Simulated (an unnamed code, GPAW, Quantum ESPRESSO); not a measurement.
# CsPbCl3: valence-band photoemission, part 2 of 8

What would valence photoemission of CsPbCl3 look like, and what sets its shape?

unnamed code, Quantum ESPRESSO 7.5 and GPAW 26.7.0; DFT, PBE, plane-wave PAW, default files, scalar-relativistic (the session's first sound run).

So far: Starting point; Self-consistent run, DOS and bands.

## Step 2: Self-consistent run, DOS and bands (continued)

Valence density in the ac plane at fractional y = 0.500, with atoms of Pb and Cl within 0.2 Å of it. It is the smooth field of the valence electrons, not physical close to the nuclei.

Values in e/Å³, 16 rows by 16 columns, each cell a mean:
```
0.0 0.0 0.0 0.0 0.1 0.5 1.4 1.5 1.1 1.6 1.0 0.3 0.1 0.0 0.0 0.0
0.0 0.0 0.0 0.0 0.1 0.3 0.8 1.4 1.5 1.2 0.6 0.2 0.1 0.0 0.0 0.0
0.0 0.0 0.0 0.0 0.1 0.2 0.4 0.6 0.7 0.5 0.2 0.1 0.0 0.0 0.0 0.0
0.1 0.1 0.1 0.0 0.0 0.1 0.2 0.3 0.3 0.2 0.1 0.1 0.0 0.0 0.1 0.1
0.3 0.3 0.1 0.1 0.1 0.1 0.2 0.4 0.4 0.3 0.2 0.1 0.1 0.1 0.2 0.3
1.1 0.8 0.4 0.2 0.1 0.3 0.7 1.4 1.7 1.1 0.5 0.2 0.1 0.2 0.6 1.0
1.6 1.5 0.8 0.3 0.2 0.5 1.9 4.3 5.1 3.3 1.1 0.3 0.2 0.5 1.2 1.6
0.5 1.5 1.1 0.4 0.3 0.8 3.0 7.0 8.5 5.1 1.7 0.4 0.3 0.7 1.5 1.1
1.1 1.6 1.0 0.4 0.3 0.7 2.5 5.8 7.0 4.3 1.4 0.4 0.3 0.6 1.4 1.5
1.5 1.2 0.6 0.2 0.2 0.4 1.2 2.5 3.0 1.9 0.7 0.2 0.2 0.4 0.8 1.4
0.6 0.4 0.2 0.1 0.1 0.2 0.4 0.7 0.8 0.5 0.3 0.1 0.1 0.2 0.3 0.5
0.2 0.1 0.1 0.0 0.0 0.1 0.2 0.3 0.3 0.2 0.1 0.1 0.0 0.1 0.1 0.1
0.0 0.0 0.0 0.0 0.0 0.1 0.2 0.4 0.4 0.3 0.2 0.1 0.0 0.0 0.0 0.0
0.0 0.0 0.0 0.0 0.1 0.2 0.6 1.0 1.1 0.8 0.4 0.1 0.1 0.0 0.0 0.0
0.0 0.0 0.0 0.0 0.1 0.4 1.2 1.6 1.5 1.5 0.8 0.3 0.1 0.0 0.0 0.0
0.0 0.0 0.0 0.0 0.2 0.6 1.5 1.1 0.5 1.6 1.1 0.3 0.1 0.0 0.0 0.0
```
Columns run along a (5.6 Å), rows up along c (5.6 Å). Atoms in or near the plane, at fractional coordinates: Pb at (0.50, 0.50), Cl at (0.00, 0.50), Cl at (0.50, 0.00).

ELF in the ac plane at fractional y = 0.500, with atoms of Pb and Cl within 0.2 Å of it. It is the smooth field of the valence electrons, not physical close to the nuclei.

Values, 16 rows by 16 columns, each cell a mean:
```
0.00 0.01 0.05 0.30 0.67 0.84 0.86 0.68 0.57 0.79 0.87 0.79 0.52 0.15 0.02 0.00
0.02 0.01 0.02 0.14 0.48 0.75 0.84 0.83 0.82 0.85 0.82 0.65 0.31 0.06 0.01 0.02
0.19 0.11 0.03 0.04 0.18 0.45 0.63 0.71 0.73 0.69 0.57 0.32 0.09 0.03 0.06 0.15
0.57 0.44 0.20 0.05 0.05 0.13 0.23 0.30 0.31 0.27 0.19 0.08 0.04 0.09 0.31 0.52
0.81 0.75 0.52 0.18 0.07 0.14 0.23 0.27 0.28 0.26 0.19 0.09 0.08 0.32 0.65 0.79
0.88 0.86 0.74 0.38 0.14 0.28 0.41 0.41 0.40 0.42 0.37 0.19 0.19 0.57 0.82 0.87
0.73 0.83 0.82 0.50 0.19 0.36 0.38 0.17 0.11 0.26 0.42 0.26 0.27 0.69 0.85 0.79
0.38 0.72 0.83 0.55 0.22 0.38 0.28 0.04 0.01 0.11 0.40 0.28 0.31 0.73 0.82 0.57
0.56 0.77 0.82 0.53 0.21 0.38 0.32 0.08 0.04 0.17 0.41 0.27 0.30 0.71 0.83 0.68
0.85 0.86 0.79 0.44 0.17 0.32 0.42 0.32 0.28 0.38 0.41 0.23 0.23 0.63 0.84 0.86
0.86 0.82 0.65 0.27 0.10 0.21 0.32 0.38 0.38 0.36 0.28 0.14 0.13 0.45 0.75 0.84
0.70 0.60 0.34 0.09 0.04 0.10 0.17 0.21 0.22 0.19 0.14 0.07 0.05 0.18 0.48 0.67
0.35 0.23 0.08 0.03 0.09 0.27 0.44 0.53 0.55 0.50 0.38 0.18 0.05 0.04 0.14 0.30
0.06 0.03 0.02 0.08 0.34 0.65 0.79 0.82 0.83 0.82 0.74 0.52 0.20 0.03 0.02 0.05
0.01 0.01 0.03 0.23 0.60 0.82 0.86 0.77 0.72 0.83 0.86 0.75 0.44 0.11 0.01 0.01
0.00 0.01 0.06 0.35 0.70 0.86 0.85 0.56 0.38 0.73 0.88 0.81 0.57 0.19 0.02 0.00
```
Columns run along a (5.6 Å), rows up along c (5.6 Å). Atoms in or near the plane, at fractional coordinates: Pb at (0.50, 0.50), Cl at (0.00, 0.50), Cl at (0.50, 0.00).

The spectra weight each projected shell by its atomic cross section (Dirac–Hartree–Slater) and angular factor, for unpolarised light with the analyser at 54.7° from the beam. Broadening, on top of any smearing of the DOS itself: a Gaussian of 0.35 eV and a Lorentzian of 0.1 eV plus 0.05 times the binding energy (full widths), Fermi edge at 300 K. Curves are cut 10 eV under the photon energy, above any shell that the free atom's threshold puts out of reach, or at the lower edge of the window: 11.2 eV at 21.2 eV, 22.8 eV at 60 eV, 22.8 eV at 150 eV, 22.8 eV at 1486.7 eV and 22.8 eV at 5414.7 eV. A star in tables and legends marks shells that hold the states left over by the projection (0.3 % of the filled ones), a stand-in for orbitals that the files don't project on. Dipole terms alone, which is rough above 3 keV; no background, satellites or final-state effects.

How the area divides among the shells (%):

```csv
shell,21.2 eV,60 eV,150 eV,1486.7 eV,5414.7 eV
Pb 6s,0.8,0.1,0.7,1.6,3.3
Pb 5d,0.0,84.0,18.9,60.2,61.8
Cs 5s,0.0,0.4,2.8,4.0,6.8
Cs 5p,33.8,1.9,5.3,11.2,13.8
Cl 3s,0.0,3.7,16.6,11.7,10.1
Cl 3p,63.9,9.6,55.4,10.6,2.9
```

Cross sections used, in Mb an electron:

| shell | 21.2 eV | 60 eV | 150 eV | 1486.7 eV | 5414.7 eV |
| --- | --- | --- | --- | --- | --- |
| Pb 6s | 0.31 | 0.020 | 0.010 | 4.9e-4 | 5.5e-5 |
| Pb 5d | - | 2.6 | 0.051 | 0.0037 | 2.0e-4 |
| Cs 5s | - | 0.069 | 0.039 | 0.0013 | 1.1e-4 |
| Cs 5p | 4.1 | 0.10 | 0.024 | 0.0011 | 7.5e-5 |
| Cl 3s | - | 0.20 | 0.079 | 0.0012 | 5.8e-5 |
| Cl 3p | 2.7 | 0.18 | 0.088 | 3.8e-4 | 5.6e-6 |

At this level the gap is 1.93 eV on the path.

## Step 3: With spin–orbit coupling

This step: DFT, PBE, plane-wave PAW, default files, with spin-orbit coupling (unnamed code).

Spin–orbit coupling splits and shifts levels of heavy atoms, so the bands are solved again with spinors.

input.yaml reads:

```yaml
crystal:
  lattice:
    - [5.605, 0.0, 0.0]
    - [0.0, 5.605, 0.0]
    - [0.0, 0.0, 5.605]
  atoms:
    - { symbol: Pb, position: [0.5, 0.5, 0.5] }
    - { symbol: Cs, position: [0.0, 0.0, 0.0] }
    - { symbol: Cl, position: [0.5, 0.0, 0.5] }
    - { symbol: Cl, position: [0.0, 0.5, 0.5] }
    - { symbol: Cl, position: [0.5, 0.5, 0.0] }
kpoints:
  mp_grid: { grid: [6, 6, 6] }
  band_path:
    path:
      - [[0.0, 0.0, 0.0], [0.0, 0.5, 0.0], [0.5, 0.5, 0.0], [0.0, 0.0, 0.0], [0.5, 0.5, 0.5], [0.0, 0.5, 0.0]]
      - [[0.5, 0.5, 0.5], [0.5, 0.5, 0.0]]
    npoints: 15
scf:
  occupations: { method: fermi_dirac, width: 0.02 }
  n_extra_bands: 28
hamiltonian:
  xc: pbe
  pseudopotentials: { kind: paw_fr }
output:
  forces: true
  stress: true
  dos:
    projected: true
    de: 0.05
    e_range: [-28, 12]
    nscf_kmesh: { grid: [8, 8, 8] }
    method: { smearing: { sigma: 0.08, scheme: gaussian } }
  fatbands: true
magnetization:
  noncollinear: true
  spin_orbit: true
```

Launch:

```bash
> dft run input.yaml --threads 4 --pin off --max-ram 12288MiB --backend cpu --events-out ev --progress --plain --runs-dir out
```

Numbers of over 12 decimals in the logs are rounded to 6 here.

Output:

```text
[...]
non-collinear run that drives no moment, with spin-orbit: no starting moment large enough to seed its density (crystal.atoms[].spin), no starting occupations that ask for one, no magnetisation constraint and no magnetic field, so the semilocal B_xc is pinned to zero
Crystal: 5 atoms, lattice volume = 176.087 Å³
Basis set: ecut = 420 eV, 3407 PW (Γ), exchange–correlation on 80×80×80 points (8 copies of the dense FFT grid, shifted against one another)
Bands: 72, of which v1, the nominal top of the filled ones, is band 44 counted from 1 (43 counted from 0)
Symmetry: 48 space group operations + 48 with time reversal
[...]
k-points: 20 of 216
Projection manifold: j_resolved (fully-relativistic pseudo-atomic orbitals)
[...]
SCF iter   1: F=—  HF=-20867.045833 eV  |F-HF|=—  |Δ(HF+E_count)|=         —  Δρ=2.24e-2  dr2=2.14e0  dr2_m=0.00e0 (ungated)  ethr=3.10e-3  |M|=0.00e0 ∫|m|=0.00e0 μB  |m|>n=0.0e0 m-floor=0.0e0 τ_xc=0.0e0  β_m=0.30  ⟨swp⟩=9.0  Hψ=4210  notcnv=0  defer=184
[...]
spin=Noncollinear: Resta preconditioning applied to the charge; magnetization (m_x, m_y, m_z) channels mix plain (no charge-response kernel on spin).
SCF iter   2: F=—  HF=-20866.521417 eV  |F-HF|=—  |Δ(HF+E_count)|=   5.24e-1  Δρ=1.50e-2  dr2=1.14e0  dr2_m=0.00e0 (ungated)  ethr=3.10e-3  |M|=0.00e0 ∫|m|=0.00e0 μB  |m|>n=0.0e0 m-floor=0.0e0 τ_xc=0.0e0  β_m=0.65  ⟨swp⟩=2.3  Hψ=895  notcnv=0  defer=430
[...]
SCF iter   7: F=-20865.972323 eV  HF=-20865.972323 eV  |F-HF|=2.28e-8  |Δ(HF+E_count)|=   1.52e-6  Δρ=5.32e-6  dr2=4.58e-8  dr2_m=0.00e0 (ungated)  ethr=2.27e-10  |M|=0.00e0 ∫|m|=0.00e0 μB  |m|>n=0.0e0 m-floor=0.0e0 τ_xc=0.0e0  ⟨swp⟩=14.8  Hψ=5900  notcnv=0
SCF 1 converged in 7 iterations: F = -20865.972323 eV  dr2 = 4.58e-8
[...]
NSCF: frozen V_eff on 92 k-points
[...]
SCF converged after 7 iterations
Magnetization: |M| = 0.0000 μB,  M = (+0.0000, +0.0000, +0.0000) μB
Absolute magnetization: 0.0000 μB (∫|m|)
  site 0: m = (+0.0000, +0.0000, +0.0000) μB, |m| = 0.0000 μB  (R = 1.16 Å)
  site 1: m = (+0.0000, +0.0000, +0.0000) μB, |m| = 0.0000 μB  (R = 1.63 Å)
  site 2: m = (+0.0000, +0.0000, +0.0000) μB, |m| = 0.0000 μB  (R = 1.16 Å)
  site 3: m = (+0.0000, +0.0000, +0.0000) μB, |m| = 0.0000 μB  (R = 1.16 Å)
  site 4: m = (+0.0000, +0.0000, +0.0000) μB, |m| = 0.0000 μB  (R = 1.16 Å)
Free energy (F): -20865.972323 eV
[...]
Internal energy: -20865.972323 eV  (E = F + TS)
E sigma→0 (E₀):  -20865.972323 eV
Fermi energy:    4.494375 eV
[...]
--- Stress (GPa, compression-positive) ---
        1.651967       0.000000      -0.000000
       -0.000000       1.651967       0.000000
        0.000000       0.000000       1.651967
  P = ⅓ Tr σ = 1.6520 GPa (16.520 kbar)
--- Band table (eV; the first three rows and the last of 20) ---
  k-point 0: bands = [... 40 lower, 1.6046, 1.6046, 1.6046, 1.6046, 7.4476, 7.4476, 8.3794, 8.3794, ... 24 higher]
  k-point 1: bands = [... 40 lower, 1.5752, 1.5752, 1.6047, 1.6047, 7.7016, 7.7016, 8.5018, 8.5018, ... 24 higher]
  k-point 2: bands = [... 40 lower, 1.5112, 1.5112, 1.9301, 1.9301, 7.4507, 7.4507, 8.3849, 8.3849, ... 24 higher]
  k-point 19: bands = [... 40 lower, 1.8938, 1.8938, 4.1433, 4.1433, 4.8455, 4.8455, 6.4891, 6.4891, ... 24 higher]
```

The job ended after 81 s (4 threads of Intel Xeon Platinum 8375C at 2.90GHz (Ice Lake), shared host; peak memory 1.7 GiB).

This step gave:

| Quantity | Value |
| --- | --- |
| free energy | -20865.9723 eV |
| Fermi energy | 4.494 eV |
| pressure | 1.652 GPa |
| gap on the k-mesh | 0.7022 eV |
| gap on the path | 0.7022 eV |
| least direct gap on the path | 0.7022 eV |

Electronic bands along the path, in eV, zero at the valence-band maximum; v1 is the highest filled band, c1 the lowest empty one:

```
          point     v4     v3     v2     v1    c1    c2    c3    c4
              Γ  -2.54  -2.54  -2.54  -2.54  3.30  3.30  4.24  4.24
0.47 of the way  -2.59  -2.59  -2.49  -2.49  3.72  3.72  4.11  4.11
              X  -2.67  -2.67  -1.71  -1.71  2.61  2.61  4.56  4.56
0.47 of the way  -2.48  -2.48  -1.51  -1.51  2.32  2.32  4.20  4.20
              M  -2.28  -2.28  -0.82  -0.82  1.63  1.63  3.00  3.00
0.47 of the way  -2.47  -2.47  -2.19  -2.19  3.20  3.20  4.27  4.27
              Γ  -2.54  -2.54  -2.54  -2.54  3.30  3.30  4.24  4.24
0.53 of the way  -2.46  -2.46  -1.99  -1.99  2.71  2.71  4.06  4.06
              R  -2.25  -2.25   0.00   0.00  0.70  0.70  2.35  2.35
0.53 of the way  -2.43  -2.43  -1.35  -1.35  2.03  2.03  3.73  3.73
              X  -2.67  -2.67  -1.71  -1.71  2.61  2.61  4.56  4.56
      jump to R  -2.25  -2.25   0.00   0.00  0.70  0.70  2.35  2.35
0.47 of the way  -2.27  -2.27  -0.61  -0.61  1.28  1.28  2.63  2.63
              M  -2.28  -2.28  -0.82  -0.82  1.63  1.63  3.00  3.00
```

Of the projections kept (Pb s, Pb p, Cs s, Cs p, Cl s, Cl p, not projected), the largest for each band there; the rest of the weight can lie on other orbitals:

```csv
point,v4,v3,v2,v1,c1,c2,c3,c4
Γ,Cl p 0.99,Cl p 0.99,Cl p 0.99,Cl p 0.99,Cs s 0.82,Cs s 0.82,not projected 1.00,not projected 1.00
X,Cl p 0.99,Cl p 0.99,Cl p 0.78,Cl p 0.78,Pb p 0.77,Pb p 0.77,Cs s 0.65,Cs s 0.65
M,Cl p 1.00,Cl p 1.00,Cl p 0.70,Cl p 0.70,Pb p 0.78,Pb p 0.78,Pb p 0.77,Pb p 0.77
Γ,Cl p 0.99,Cl p 0.99,Cl p 0.99,Cl p 0.99,Cs s 0.82,Cs s 0.82,not projected 1.00,not projected 1.00
R,Cl p 1.00,Cl p 1.00,Cl p 0.66,Cl p 0.66,Pb p 0.89,Pb p 0.89,Pb p 0.85,Pb p 0.85
X,Cl p 0.99,Cl p 0.99,Cl p 0.78,Cl p 0.78,Pb p 0.77,Pb p 0.77,Cs s 0.65,Cs s 0.65
```

The DOS has structure finer than the step of the table below, so its rows give means over 1 eV, whole bins alone (the curve runs from -23.1 to 8.08 eV). Peaks (eV: height): total -18.0: 21.6, -15.6: 14.4, -7.7: 24.8, -2.7: 16.6; Cl 3p -4.3: 3.54, -3.3: 7.78, -2.7: 16.3; Cs 5p -9.3: 12.2, -7.7: 23.0; Pb 6s -8.3: 1.24, -8.1: 1.19, -7.8: 1.03, -1.4: 0.363; Pb 6p 3.0: 1.51, 3.7: 1.38, 4.1: 1.97, 5.3: 1.48.

* holds the states left over by the projection beside any projected weight of its own. DOS against E, zero at the valence-band maximum; means over each step; 7 of 10 lines; values in states/eV/cell:

```csv
E (eV),total,Cl 3p,Cs 5p,Pb 6s,Pb 6p,Cs 6p*,Cl 3s
-22,0.156,1.8e-4,0,2.1e-6,5.0e-4,0,9.2e-6
-21,1.84,0.00215,0,2.4e-5,0.00582,0,1.1e-4
-20,0,0,0,0,0,0,0
-19,0,0,0,0,0,0,0
-18,4.00,0.0103,0,1.6e-4,0.00110,0,0.0352
-17,0,0,0,0,0,0,0
-16,4.19,0.0144,2.5e-4,0.00691,0.0164,0,0.562
-15,6.01,0.0167,0.00269,0.0877,0.233,0,3.52
-14,1.80,0.00277,1.9e-4,0.00463,0.0382,0,1.40
-13,0,0,0,0,0,0,0
-12,0,0,0,0,0,0,0
-11,0,0,0,0,0,0,0
-10,0.0569,3.2e-4,0.0563,0,1.1e-4,0,7.6e-5
-9,2.24,0.106,1.92,0.197,0.00582,6.9e-4,0.00806
-8,5.39,0.411,3.92,0.946,0.0290,0.00456,0.0740
-7,0.309,0.0491,0.0183,0.213,0.00549,0.00103,0.0209
-6,0.00105,0,0,9.2e-4,0,0,1.1e-4
-5,1.01,0.728,0,0.00395,0.262,0.00876,0.00260
-4,2.77,2.14,0,0.0488,0.497,0.0298,0.0306
-3,10.4,10.0,0,0.0305,0.150,0.123,0.0260
-2,3.00,2.70,0,0.193,0.0646,0.0190,0.0101
-1,0.745,0.477,0,0.193,0.0554,0.00829,0.00961
0,0.0322,0.0191,0,0.00976,0.00271,2.4e-4,3.5e-4
1,0.129,0.0129,0,0.00227,0.101,0.00465,0.00849
2,0.897,0.125,0,0.00853,0.673,0.0376,0.0520
3,1.39,0.190,0,0.0120,1.00,0.0759,0.0854
4,2.13,0.281,0,0.0221,1.00,0.307,0.0952
5,5.72,0.378,0,0.00486,1.15,3.27,0.0338
6,6.64,0.137,0,0.00458,0.298,5.94,0.00714
7,2.92,0.0482,0,0.00163,0.127,2.69,0.00249
```

Side by side:

| quantity | this run | base run | difference |
| --- | --- | --- | --- |
| gap on the path (eV) | 0.7022 | 1.9305 | -1.23 |
| least direct gap on the path (eV) | 0.7022 | 1.9305 | -1.23 |
| gap on the k-mesh (eV) | 0.70223 | 1.9305 | -1.23 |

One result that differs is the gap on the path, 0.702 eV against 1.93 eV.

## Step 4: With PBEsol

This step: DFT, PBEsol, plane-wave PAW, default files, scalar-relativistic (unnamed code).

The run is repeated with PBEsol on the same cell, to see how much the levels hang on the functional.

Changes to input.yaml since step 3:

```diff
@@ -20,6 +20,6 @@
   occupations: { method: fermi_dirac, width: 0.02 }
-  n_extra_bands: 28
+  n_extra_bands: 14
 hamiltonian:
-  xc: pbe
-  pseudopotentials: { kind: paw_fr }
+  xc: pbesol
+  pseudopotentials: { kind: paw }
 output:
@@ -32,6 +32,2 @@
     nscf_kmesh: { grid: [8, 8, 8] }
-    method: { smearing: { sigma: 0.08, scheme: gaussian } }
   fatbands: true
-magnetization:
-  noncollinear: true
-  spin_orbit: true
```

Output:

```text
[...]
Crystal: 5 atoms, lattice volume = 176.087 Å³
Basis set: ecut = 420 eV, 3407 PW (Γ), exchange–correlation on 80×80×80 points (8 copies of the dense FFT grid, shifted against one another)
Bands: 36, of which v1, the nominal top of the filled ones, is band 22 counted from 1 (21 counted from 0)
Symmetry: 48 space group operations
[...]
k-points: 20 of 216
[...]
SCF iter   1: F=—  HF=-20530.632392 eV  |F-HF|=—  |Δ(HF+E_count)|=         —  Δρ=3.09e-3  dr2=2.63e-2  ethr=1.77e-3  ⟨swp⟩=7.2  Hψ=3878  notcnv=0  defer=42
[...]
SCF iter   6: F=-20530.623308 eV  HF=-20530.623308 eV  |F-HF|=6.87e-9  |Δ(HF+E_count)|=   9.40e-7  Δρ=1.70e-6  dr2=5.70e-9  ethr=2.27e-10  ⟨swp⟩=12.7  Hψ=4293  notcnv=0
SCF 1 converged in 6 iterations: F = -20530.623308 eV  dr2 = 5.70e-9
[...]
SCF converged after 6 iterations
Free energy (F): -20530.623308 eV
[...]
Internal energy: -20530.623308 eV  (E = F + TS)
E sigma→0 (E₀):  -20530.623308 eV
Fermi energy:    4.910077 eV
[...]
--- Stress (GPa, compression-positive) ---
        0.187171       0.000000       0.000000
        0.000000       0.187171       0.000000
        0.000000       0.000000       0.187171
  P = ⅓ Tr σ = 0.1872 GPa (1.872 kbar)
--- Band table (eV; the first three rows and the last of 20) ---
  k-point 0: bands = [... 18 lower, 1.3775, 1.4866, 1.4866, 1.4866, 7.2248, 8.2174, 8.2174, 9.1073, ... 10 higher]
  k-point 1: bands = [... 18 lower, 1.3520, 1.4585, 1.4585, 1.4943, 7.4865, 8.4021, 8.4146, 9.1918, ... 10 higher]
  k-point 2: bands = [... 18 lower, 1.3009, 1.4022, 1.4022, 1.8274, 7.6642, 8.3256, 8.8710, 8.9612, ... 10 higher]
  k-point 19: bands = [... 18 lower, 1.8139, 1.8139, 1.8139, 4.0212, 5.8210, 5.8210, 5.8210, 8.9913, ... 10 higher]
```

Elapsed: 9.4 s, on 4 threads; peak memory 0.69 GiB.

Numbers from this step:

```
free energy                                    : -20530.6233 eV
Fermi energy                                   : 4.910 eV
pressure                                       : 0.1872 GPa
gap on the k-mesh                              : 1.800 eV
share of occupied states in no projected shell : 0.0031 of the occupied states in the window
gap on the path                                : 1.800 eV
least direct gap on the path                   : 1.800 eV
```

Electronic bands along the path, in eV, zero at the valence-band maximum; v1 is the highest filled band, c1 the lowest empty one:

| point | v4 | v3 | v2 | v1 | c1 | c2 | c3 | c4 |
| --- | --- | --- | --- | --- | --- | --- | --- | --- |
| Γ | -2.64 | -2.54 | -2.54 | -2.54 | 3.20 | 4.20 | 4.20 | 5.09 |
| 0.47 of the way | -2.69 | -2.58 | -2.58 | -2.47 | 3.67 | 4.53 | 4.56 | 4.84 |
| X | -2.75 | -2.65 | -2.65 | -1.70 | 2.92 | 4.58 | 5.13 | 5.23 |
| 0.47 of the way | -2.73 | -2.65 | -2.42 | -1.50 | 2.68 | 4.12 | 5.00 | 5.03 |
| M | -2.84 | -2.77 | -2.22 | -0.82 | 2.40 | 2.40 | 4.82 | 5.30 |
| 0.47 of the way | -2.68 | -2.63 | -2.41 | -2.18 | 3.91 | 3.98 | 4.55 | 5.02 |
| Γ | -2.64 | -2.54 | -2.54 | -2.54 | 3.20 | 4.20 | 4.20 | 5.09 |
| 0.53 of the way | -2.44 | -2.44 | -2.41 | -1.98 | 3.61 | 3.61 | 3.75 | 4.82 |
| R | -2.21 | -2.21 | -2.21 | 0.00 | 1.80 | 1.80 | 1.80 | 4.97 |
| 0.53 of the way | -2.52 | -2.48 | -2.38 | -1.33 | 2.43 | 3.74 | 3.88 | 5.07 |
| X | -2.75 | -2.65 | -2.65 | -1.70 | 2.92 | 4.58 | 5.13 | 5.23 |
| jump to R | -2.21 | -2.21 | -2.21 | 0.00 | 1.80 | 1.80 | 1.80 | 4.97 |
| 0.47 of the way | -2.41 | -2.41 | -2.21 | -0.59 | 2.07 | 2.07 | 3.25 | 5.30 |
| M | -2.84 | -2.77 | -2.22 | -0.82 | 2.40 | 2.40 | 4.82 | 5.30 |

Of the projections kept (Pb s, Pb p, Cs s, Cs p, Cl s, Cl p, not projected), the largest for each band there; the rest of the weight can lie on other orbitals:

```
point         v4         v3         v2         v1         c1                  c2                  c3                  c4
    Γ  Cl p 1.00  Cl p 0.99  Cl p 0.99  Cl p 0.99  Cs s 0.81  not projected 1.00  not projected 1.00  not projected 1.00
    X  Cl p 0.98  Cl p 0.99  Cl p 0.99  Cl p 0.79  Pb p 0.78           Cs s 0.75  not projected 0.99           Pb p 0.62
    M  Cl p 0.99  Cl p 0.98  Cl p 1.00  Cl p 0.71  Pb p 0.78           Pb p 0.78           Pb p 0.67  not projected 1.00
    Γ  Cl p 1.00  Cl p 0.99  Cl p 0.99  Cl p 0.99  Cs s 0.81  not projected 1.00  not projected 1.00  not projected 1.00
    R  Cl p 1.00  Cl p 1.00  Cl p 1.00  Cl p 0.66  Pb p 0.86           Pb p 0.86           Pb p 0.86           Cs s 0.78
    X  Cl p 0.98  Cl p 0.99  Cl p 0.99  Cl p 0.79  Pb p 0.78           Cs s 0.75  not projected 0.99           Pb p 0.62
```

Side by side:

| quantity | this run | base run | difference |
| --- | --- | --- | --- |
| gap on the path (eV) | 1.7998 | 1.9305 | -0.131 |
| least direct gap on the path (eV) | 1.7998 | 1.9305 | -0.131 |
| gap on the k-mesh (eV) | 1.7998 | 1.9305 | -0.131 |

The two runs differ clearly in the gap on the k-mesh: 1.80 eV against 1.93 eV.

At this level the gap is 1.80 eV on the path.

(Part 2 of 8 ends here.)

[Logs are printed without paths, hosts, clocks, repeated set-up lines and the standing remarks that a program may print on its own settings, such as how far it seeks lower states.]

[Hosts, paths, dates, database ids (printed as entryN), source tags and the programs' standing remarks are cut or masked in the printed files.]

[Maps of the electrostatic potential energy from the unnamed code leave out the sawtooth potential of an applied field or a dipole correction, so their vacuum need not be flat; work functions include it.]

[Peak lists hold at most the 14 tallest peaks of each spectrum; further lines can be left out.]
